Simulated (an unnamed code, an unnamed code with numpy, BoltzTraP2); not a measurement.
## ZnCdTe2: hole mobility, acoustic against temperature, fitted and tested on a withheld row

System: ZnCdTe2, 1 Zn, 1 Cd and 2 Te in the cell, space group R3m. Cell as run: a = 7.722, b = 7.722, c = 7.722 Å, angles 33.3, 33.3, 33.3°, 4 atoms. From the study “What limits the mobility in ZnCdTe2”.

Method: DFT PBEsol, scalar-relativistic, plane waves, PAW (unnamed code). Settings shared by all rows: cutoff 420 eV. The relaxation-time mobilities include in-scattering, computed again from the inputs after a first pass without it. The continuum model cannot tell whether a carrier traps itself on a few atoms, as holes do in many halides and oxides. Two models stand side by side: the polaron model dresses the carrier and counts polar modes alone, while the relaxation-time model keeps the bare mass and adds acoustic and impurity scattering, so their mobilities need not agree. Hellwarth's formula also reads low where kT is well under the phonon energy, by about 3kT/2ħω. These are closed-form models on parabolic, isotropic bands, good for trends.

Models at n = N_ionised = 1e16 cm^-3; no intervalley or optical deformation scattering.

The table, with one value held back:

| temperature (K) | hole mobility, acoustic (cm²/Vs) |
| --- | --- |
| 100 | 8010 |
| 150 | 4360 |
| 200 | 2830 |
| 300 | 1540 |
| 400 | ? |
| 500 | 717 |
| 700 | 433 |

Q: Choose a law, fit it, and give the withheld hole mobility, acoustic (temperature = 400 K).

**Law.** Phonon-limited mobilities often follow a power of the temperature over a limited range, a straight line of ln μ against ln T. Only rows from 200 K up are used. In symbols, ln μ = c0 + c1 ln T, with hole mobility, acoustic in cm²/Vs.

**Fit.** Least squares on 4 rows: the means are 5.94195 for ln T and 6.98333 for ln μ; the sums about the means are Sxx = 0.916402 and Sxy = -1.37296. So c1 = Sxy/Sxx = -1.4982 and c0 = 6.98333 − c1 × 5.94195 = 15.886.

| temperature (K) | ln T | ln μ | computed | fit | computed − fit |
| --- | --- | --- | --- | --- | --- |
| 200 | 5.2983 | 7.9480 | 2830 | 2830.2 | -0.2 |
| 300 | 5.7038 | 7.3395 | 1540 | 1541.6 | -1.6 |
| 500 | 6.2146 | 6.5751 | 717 | 717.2 | -0.2 |
| 700 | 6.5511 | 6.0707 | 433 | 433.2 | -0.2 |

The exponent is c1 = -1.5, so μ goes as T^-1.5 over this range. This recovers the T^(−3/2) law that the deformation-potential formula has built in.

**Prediction.** At temperature = 400 K, ln T = 5.9915, the fit gives ln μ = 6.9095, so the law predicts 1001.8 cm²/Vs. The computed value is 1000 cm²/Vs, 1.8 below the prediction (0.2 % of it). The row lies between fitted rows, so this is an interpolation.

Measured cost of this study's runs, whether or not they are used above (PBEsol, ZnCdTe2, 4 atoms), all on 2 threads of Intel Xeon Platinum 8375C at 2.90GHz (Ice Lake), shared host:

| program | run | k-mesh | cutoff | dense mesh | runs | wall time |
| --- | --- | --- | --- | --- | --- | --- |
| unnamed code | SCF | 6×6×6 | 420 eV | – | 2 | 5.2 to 20 s each |
| unnamed code | cell relaxation | 9×9×9 | 420 eV | – | 2 | 31 to 98 s each |
| unnamed code | SCF | 9×9×9 | 420 eV | – | 1 | 41 s |
| unnamed code | SCF, dense-mesh levels and bands, from a saved state | 9×9×9 | 420 eV | 18×18×18 | 1 | 81 s |
| unnamed code | SCF and states at listed k-points, from a saved state | 9×9×9 | 420 eV | – | 1 | 31 s |
| BoltzTraP2 | BoltzTraP2 interpolation and integration | – | – | 18×18×18 | 1 | 7.7 s |
| unnamed code | relaxation of atoms and states at listed k-points | 6×6×6 | 420 eV | – | 6 | 22 to 46 s each |
| unnamed code | DFPT phonons | 9×9×9 | 420 eV | – | 1 | 16 min |

[Hosts, paths, dates, database ids (printed as entryN), source tags and the programs' standing remarks are cut or masked in the printed files.]
